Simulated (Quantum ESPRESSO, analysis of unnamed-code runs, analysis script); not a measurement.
# Mg_i in MgH2 (P4_2/mnm): levels and formation energies (Quantum ESPRESSO)

At which Fermi levels does Mg_i in MgH2 (P4_2/mnm) change its charge? Model: a cell of 72 host atoms with 1 Mg put in.

Main program and level: Quantum ESPRESSO 7.5; Quantum ESPRESSO plane-wave DFT, PBEsol, GBRV 1.5 PBEsol potentials.

**1. The starting structure**

The cell holds 73 atoms: 25 Mg and 48 H. Its edges and angles: a = 8.950 Å, b = 8.950 Å, c = 9.023 Å, α = 90.0°, β = 90.0°, γ = 90.0°. It derives from MgH2 (space group P4_2/mnm). Nearest the centre at fractional (0.250, 0.000, 0.750): Mg73 at 0.00 Å, H16 at 1.79 Å, H36 at 1.79 Å, H33 at 1.79 Å, H17 at 1.79 Å, Mg31 at 2.36 Å, Mg14 at 2.36 Å, Mg50 at 2.36 Å.

Coordinates:

```xyz
73
Lattice="8.9503 0.0000 0.0000 0.0000 8.9503 0.0000 0.0000 0.0000 9.0228" Properties=species:S:1:pos:R:3 pbc="T T T"
Mg    2.2376    2.2376    1.5038
Mg    0.0000    0.0000    0.0000
H     3.1127    3.1127    0.0000
H     3.6000    0.8752    1.5038
H     1.3624    1.3624    0.0000
H     0.8752    3.6000    1.5038
Mg    2.2376    2.2376    4.5114
Mg    0.0000    0.0000    3.0076
H     3.1127    3.1127    3.0076
H     3.6000    0.8752    4.5114
H     1.3624    1.3624    3.0076
H     0.8752    3.6000    4.5114
Mg    2.2376    2.2376    7.5190
Mg    0.0000    0.0000    6.0152
H     3.1127    3.1127    6.0152
H     3.6000    0.8752    7.5190
H     1.3624    1.3624    6.0152
H     0.8752    3.6000    7.5190
Mg    2.2376    6.7128    1.5038
Mg    0.0000    4.4752    0.0000
H     3.1127    7.5879    0.0000
H     3.6000    5.3503    1.5038
H     1.3624    5.8376    0.0000
H     0.8752    8.0752    1.5038
Mg    2.2376    6.7128    4.5114
Mg    0.0000    4.4752    3.0076
H     3.1127    7.5879    3.0076
H     3.6000    5.3503    4.5114
H     1.3624    5.8376    3.0076
H     0.8752    8.0752    4.5114
Mg    2.2376    6.7128    7.5190
Mg    0.0000    4.4752    6.0152
H     3.1127    7.5879    6.0152
H     3.6000    5.3503    7.5190
H     1.3624    5.8376    6.0152
H     0.8752    8.0752    7.5190
Mg    6.7128    2.2376    1.5038
Mg    4.4752    0.0000    0.0000
H     7.5879    3.1127    0.0000
H     8.0752    0.8752    1.5038
H     5.8376    1.3624    0.0000
H     5.3503    3.6000    1.5038
Mg    6.7128    2.2376    4.5114
Mg    4.4752    0.0000    3.0076
H     7.5879    3.1127    3.0076
H     8.0752    0.8752    4.5114
H     5.8376    1.3624    3.0076
H     5.3503    3.6000    4.5114
Mg    6.7128    2.2376    7.5190
Mg    4.4752    0.0000    6.0152
H     7.5879    3.1127    6.0152
H     8.0752    0.8752    7.5190
H     5.8376    1.3624    6.0152
H     5.3503    3.6000    7.5190
Mg    6.7128    6.7128    1.5038
Mg    4.4752    4.4752    0.0000
H     7.5879    7.5879    0.0000
H     8.0752    5.3503    1.5038
H     5.8376    5.8376    0.0000
H     5.3503    8.0752    1.5038
Mg    6.7128    6.7128    4.5114
Mg    4.4752    4.4752    3.0076
H     7.5879    7.5879    3.0076
H     8.0752    5.3503    4.5114
H     5.8376    5.8376    3.0076
H     5.3503    8.0752    4.5114
Mg    6.7128    6.7128    7.5190
Mg    4.4752    4.4752    6.0152
H     7.5879    7.5879    6.0152
H     8.0752    5.3503    7.5190
H     5.8376    5.8376    6.0152
H     5.3503    8.0752    7.5190
Mg    2.2376    0.0000    6.7671
```

Known beforehand: the electronic dielectric constant, (4.17, 4.17, 4.22) along x, y and z, and the static one, (12.03, 12.03, 8.56) along x, y and z, from a response run on this crystal (DFPT, PBEsol, ph.x of Quantum ESPRESSO) at that run's own cell.

The cell's shortest repeat is 9.0 Å.

**2. Quantum ESPRESSO: the charge states**

Each charge needs its own total energy at its own relaxed structure. These runs start from structures relaxed at a lower cutoff in the same cell. A uniform background keeps charged cells neutral.

Method: Quantum ESPRESSO plane-wave DFT, PBEsol, GBRV 1.5 PBEsol potentials. One state in full; the table below says how the others differ.

pw.in

```
&CONTROL
  calculation = 'relax'
  prefix = 'pwscf'
  outdir = './tmp'
  pseudo_dir = './pseudo'
  tprnfor = .true.
  disk_io = 'low'
  nstep = 70
  forc_conv_thr = 0.00097
  etot_conv_thr = 0.0001
/
&SYSTEM
  ibrav = 0
  nat = 73
  ntyp = 2
  ecutwfc = 40
  ecutrho = 324
  nbnd = 152
  occupations = 'fixed'
  tot_charge = 2
  nosym = .true.
/
&ELECTRONS
  conv_thr = 7d-08
  electron_maxstep = 100
  mixing_beta = 0.5
/
&IONS
  ion_dynamics = 'bfgs'
/
ATOMIC_SPECIES
Mg    24.3050 mg_pbesol_v1.4.uspp.F.UPF
H      1.0080 h_pbesol_v1.4.uspp.F.UPF
CELL_PARAMETERS angstrom
   8.9503421992    0.0000000000    0.0000000000
   0.0000000000    8.9503421992    0.0000000000
   0.0000000000    0.0000000000    9.0228203409
ATOMIC_POSITIONS crystal
Mg     0.2521376340    0.2445371333    0.1665249178
Mg    -0.0225320374    0.0031680628    0.0047197572
[... 2 atom lines left out ...]
H      0.1644150887    0.1426723709   -0.0278327105
[... 4 atom lines left out ...]
H      0.4074138731    0.0940356766    0.5079848619
[... 3 atom lines left out ...]
Mg    -0.0283180876    0.0066967965    0.6588112456
[... 1 atom line left out ...]
H      0.4229625091    0.1134568368    0.8295124578
H      0.1626877612    0.1436814461    0.6881743956
[... 3 atom lines left out ...]
H      0.3363597596    0.8576220865   -0.0276286911
[... 8 atom lines left out ...]
H      0.0939155067    0.9067841490    0.5083264059
Mg     0.2285103979    0.6937384330    0.8334358781
[... 1 atom line left out ...]
H      0.3385379091    0.8559918659    0.6885765481
[... 2 atom lines left out ...]
H      0.0777187662    0.8865992594    0.8296835038
[... 13 atom lines left out ...]
Mg     0.5291415672   -0.0065594566    0.6587382523
[... 22 atom lines left out ...]
Mg     0.2507109769    0.0002106849    0.8269125988
K_POINTS crystal
1
0.25 0.25 0.25 1.0
```

pp_potential.in

```
&INPUTPP
  prefix = 'pwscf'
  outdir = './tmp'
  filplot = 'potential.dat'
  plot_num = 11
/
&PLOT
  nfile = 1
  filepp(1) = 'potential.dat'
  iflag = 3
  output_format = 6
  fileout = 'potential.cube'
/
```

Command:

```bash
OMP_NUM_THREADS=1 mpirun -n 4 pw.x -in pw.in > pw.out
OMP_NUM_THREADS=1 mpirun -n 4 pp.x -in pp_potential.in > pp_potential.out
```

Output:

```text
[shortened: banners, details of potentials and solvers, and blank lines are left out]
     one sub-group per band group will be used
     scalapack distributed-memory algorithm (size of sub-group:  2*  2 procs)
     bravais-lattice index     =            0
     lattice parameter (alat)  =      16.9137  a.u.
     unit-cell volume          =    4877.7349 (a.u.)^3
     number of atoms/cell      =           73
     number of atomic types    =            2
     number of electrons       =       296.00
     number of Kohn-Sham states=          152
     kinetic-energy cutoff     =      40.0000  Ry
     charge density cutoff     =     324.0000  Ry
     scf convergence threshold =      7.0E-08
     mixing beta               =       0.5000
     number of iterations used =            8  plain     mixing
     energy convergence thresh.=      1.0E-04
     force convergence thresh. =      9.7E-04
     Exchange-correlation= SLA  PW   PSX  PSC
                           (   1   4  10   8   0   0   0)
     nstep                     =           70
     crystal axes: (cart. coord. in units of alat)
               a(1) = (   1.000000   0.000000   0.000000 )
               a(2) = (   0.000000   1.000000   0.000000 )
               a(3) = (   0.000000   0.000000   1.008098 )
     PseudoPot. # 1 for Mg read from file:
     mg_pbesol_v1.4.uspp.F.UPF
     Pseudo is Ultrasoft, Zval = 10.0
[...]
PseudoPot. # 2 for H  read from file:
     h_pbesol_v1.4.uspp.F.UPF
     Pseudo is Ultrasoft, Zval =  1.0
     atomic species   valence    mass     pseudopotential
     Mg               10.00    24.30500     Mg( 1.00)
     H                 1.00     1.00800     H ( 1.00)
     No symmetry found
[...]
k = 0.2500 0.2500 0.2480 ( 20853 PWs)   bands (ev):
   -71.5624 -71.5575 -71.3550 -71.3204 -71.3148 -71.3049 -71.3049 -71.2215
[...]
highest occupied, lowest unoccupied level (ev):     2.0524    5.7040
!    total energy              =   -3184.68942796 Ry
     estimated scf accuracy    <       0.00000006 Ry
[...]
convergence has been achieved in   8 iterations
     Forces acting on atoms (cartesian axes, Ry/au):
     atom    1 type  1   force =     0.00019724   -0.00001899    0.00062289
[...]
Total force =     0.008112     Total SCF correction =     0.000428
[...]
number of scf cycles    =   1
     number of bfgs steps    =   0
     energy             new  =   -3184.6894279618 Ry
     new trust radius        =       0.0018892164 bohr
[...]
ATOMIC_POSITIONS (crystal)
Mg               0.2521492957        0.2445360104        0.1665614495
[...]
Self-consistent Calculation
[...]
k = 0.2500 0.2500 0.2480 ( 20853 PWs)   bands (ev):
   -71.5585 -71.5572 -71.3520 -71.3162 -71.3130 -71.3048 -71.3032 -71.2267
[...]
highest occupied, lowest unoccupied level (ev):     2.0492    5.7044
!    total energy              =   -3184.68955208 Ry
[...]
convergence has been achieved in   5 iterations
     Forces acting on atoms (cartesian axes, Ry/au):
     atom    1 type  1   force =     0.00020199   -0.00001889    0.00014085
[...]
Total force =     0.005459     Total SCF correction =     0.000051
[...]
bfgs converged in   3 scf cycles and   2 bfgs steps
[...]
End of BFGS Geometry Optimization
     Final energy             =   -3184.6895520805 Ry
[...]
ATOMIC_POSITIONS (crystal)
Mg               0.2521647980        0.2445312145        0.1666001195
[...]
JOB DONE.
```

Elapsed: 1.7 min, on 4 MPI ranks of Arm Neoverse V1, shared host; peak memory 2.3 GiB; 6.9 min of CPU time.

The runs, on 4 MPI ranks of Arm Neoverse V1, shared host:

```csv
charge,moment held (μB),k-points,occupations,outcome,force calls,largest force component (eV/Å),time
+2,no spin,"one point at (¼, ¼, ¼)",fixed,converged,3,0.025,1.7 min
0,no spin,"one point at (¼, ¼, ¼)",fixed,converged,4,0.023,2.5 min
−1,1,"one point at (¼, ¼, ¼)",fixed,converged,2,0.024,2.9 min
+1,1,"one point at (¼, ¼, ¼)",fixed,converged,3,0.025,3.6 min
```

**3. Corrections and levels**

A charged cell interacts with its periodic copies and the background. The energy of a point charge, screened by the host's static dielectric constant, removes the leading part. The potential at far atoms (Gaussian weight of 0.7 Å), less the host's and less the model's, gives a shift, which enters times the charge.

The host is the defect-free supercell at the same k-points; band edges come from the unit cell, dense mesh. Chemical potentials: H (H2 molecule) and Mg (hcp), in the same program.

Quantum ESPRESSO, by state, in eV:

```csv
charge,moment (μB),"energy over the host, electrons at the valence top",point-charge term,shift at far sites,its spread,correction
+2,0,-1706.80,0.838,0.110,0.135,1.059
0,0,-1699.10,0.000,0.245,0.159,0.000
−1,1,-1694.85,0.210,0.313,0.170,-0.103
+1,1,-1702.95,0.210,0.176,0.144,0.386
```

Potentials at atomic sites for charge +2, some of the atoms:

```csv
atom,"distance from the model charge, at the starting site (Å)",potential less the host's (eV),point-charge model (eV)
H17,1.605,0.095,-0.909
H21,2.499,0.151,-0.210
Mg31,2.849,-0.173,-0.218
H72,3.343,-0.106,-0.103
H46,3.982,0.063,0.067
H23,4.043,-0.228,0.074
H34,4.120,-0.346,-0.005
Mg44,4.375,0.379,0.147
H70,4.723,0.123,0.076
H9,4.954,0.447,0.179
Mg32,5.082,0.270,0.065
H22,5.297,0.465,0.193
Mg61,5.526,0.392,0.147
H65,6.082,0.294,0.226
Mg55,6.288,0.403,0.219
```

Levels between the charges obtained, the lowest state of each, in eV from the valence top:

```csv
level,corrected,uncorrected
(+2/+1),3.179,3.852
(+1/0),3.461,3.847
(0/−1),4.149,4.252
```

Limit set by the element alone; other compounds of these elements are not counted. Chemical potentials from the elements' reference states: H 0.00 eV, Mg -0.66 eV. Formation energies (H-rich), with the Fermi level at the valence top and at the conduction bottom (gap 3.52 eV):

```csv
charge,at valence top (eV),at conduction bottom (eV),correction included (eV)
+2,-2.78,4.26,1.06
+1,0.40,3.92,0.39
0,3.86,3.86,0.00
−1,8.01,4.49,-0.10
```

```json
{"Fermi level (eV)": "0.00", "lowest formation energy (eV)": "-2.78"}
{"Fermi level (eV)": "0.32", "lowest formation energy (eV)": "-2.14"}
{"Fermi level (eV)": "0.64", "lowest formation energy (eV)": "-1.50"}
{"Fermi level (eV)": "0.96", "lowest formation energy (eV)": "-0.86"}
{"Fermi level (eV)": "1.28", "lowest formation energy (eV)": "-0.22"}
{"Fermi level (eV)": "1.60", "lowest formation energy (eV)": "0.42"}
{"Fermi level (eV)": "1.92", "lowest formation energy (eV)": "1.07"}
{"Fermi level (eV)": "2.24", "lowest formation energy (eV)": "1.71"}
{"Fermi level (eV)": "2.56", "lowest formation energy (eV)": "2.35"}
{"Fermi level (eV)": "2.88", "lowest formation energy (eV)": "2.99"}
{"Fermi level (eV)": "3.20", "lowest formation energy (eV)": "3.60"}
{"Fermi level (eV)": "3.52", "lowest formation energy (eV)": "3.86"}
```

Limit set by the element alone; other compounds of these elements are not counted. Chemical potentials from the elements' reference states: Mg 0.00 eV, H -0.33 eV. Formation energies (Mg-rich), with the Fermi level at the valence top and at the conduction bottom (gap 3.52 eV):

```csv
charge,at valence top (eV),at conduction bottom (eV),correction included (eV)
+2,-3.44,3.60,1.06
+1,-0.26,3.26,0.39
0,3.20,3.20,0.00
−1,7.35,3.83,-0.10
```

| Fermi level (eV) | lowest formation energy (eV) |
| --- | --- |
| 0.00 | -3.44 |
| 0.32 | -2.80 |
| 0.64 | -2.16 |
| 0.96 | -1.52 |
| 1.28 | -0.88 |
| 1.60 | -0.24 |
| 1.92 | 0.40 |
| 2.24 | 1.04 |
| 2.56 | 1.68 |
| 2.88 | 2.32 |
| 3.20 | 2.94 |
| 3.52 | 3.20 |

**4. Outcome**

- gap of the host: 3.52 eV
- formation energy at charge plus 2, Fermi level at the valence top, the exchanged atoms from their elements: -3.44 eV
- formation energy at charge plus 1, Fermi level at the valence top, the exchanged atoms from their elements: -0.26 eV

In words: With Quantum ESPRESSO, Mg_i has (+2/+1) at 3.18 and (+1/0) at 3.46 eV from the valence top, in doubt (see the remarks), in a gap of 3.52 eV (charges −1 to +2 were run). The largest correction, 1.059 eV at charge +2, is 0.838 eV from the point charge and 0.220 eV from the shift. Of the steps between neighbouring charges, (0/−1) (4.15 eV) lies outside the gap. Where such a step puts a carrier into a host band, it costs more at these k-points than at the band edge (no band-filling term is applied), and its value means little; where the carrier stays bound, the too small gap or a large relaxation puts the step outside. (+2/+1) stands at 3.18 eV corrected and at 3.61 eV with the shift of the neutral cell alone and (+1/0) stands at 3.46 eV corrected and at 3.60 eV with the shift of the neutral cell alone; the second value is within 0.25 eV of a band edge or past it. The correction assumes a bound carrier. (+1/0) lies within 0.15 eV of a band edge, inside the error of the method. At charge +1 the farther half of the atoms holds 41 % of the site moments, so the unpaired carrier is spread over the cell. At charge −1 and 0 the highest filled level, taken at these k-points, reaches the height of the host's conduction bottom or passes it, so a bound state there is at best a resonance with the band. The added atom ends up to 0.7 Å from its starting site, where the model charge stands; other sites weren't tried, so a charge may sit in a place that isn't its lowest. The potential shift scatters over the far sites; times the charge that is up to 0.27 eV, a measure of how far the corrections hold. Under H-rich conditions the lowest formation energy of the charges run is negative for Fermi levels from 0.00 to 1.39 eV. Under Mg-rich conditions the lowest formation energy of the charges run is negative for Fermi levels from 0.00 to 1.72 eV. Where the chemical potentials rest on the H2 molecule, as in the limit rich in that element, it is taken at 0 K, with no correction of the binding and no zero-point energy. What this leaves open: one k-point off the zone centre stands for the whole zone; periodic copies of the defect are only 9.0 Å apart; PBEsol makes the gap too small and tends to spread out bound carriers.

[Logs are printed without paths, hosts, clocks, repeated set-up lines and the standing remarks that a program may print on its own settings, such as how far it seeks lower states.]

[Hosts, paths, dates, database ids (printed as entryN), source tags and the programs' standing remarks are cut or masked in the printed files.]

[Where a table of states has a column of steps, it counts the stored structures, which are thinned; the runs took as many ionic steps or more.]

[For some hosts the program warned that the k-mesh of the response run may be too coarse for force constants and the static dielectric constant; such warnings are not shown here.]
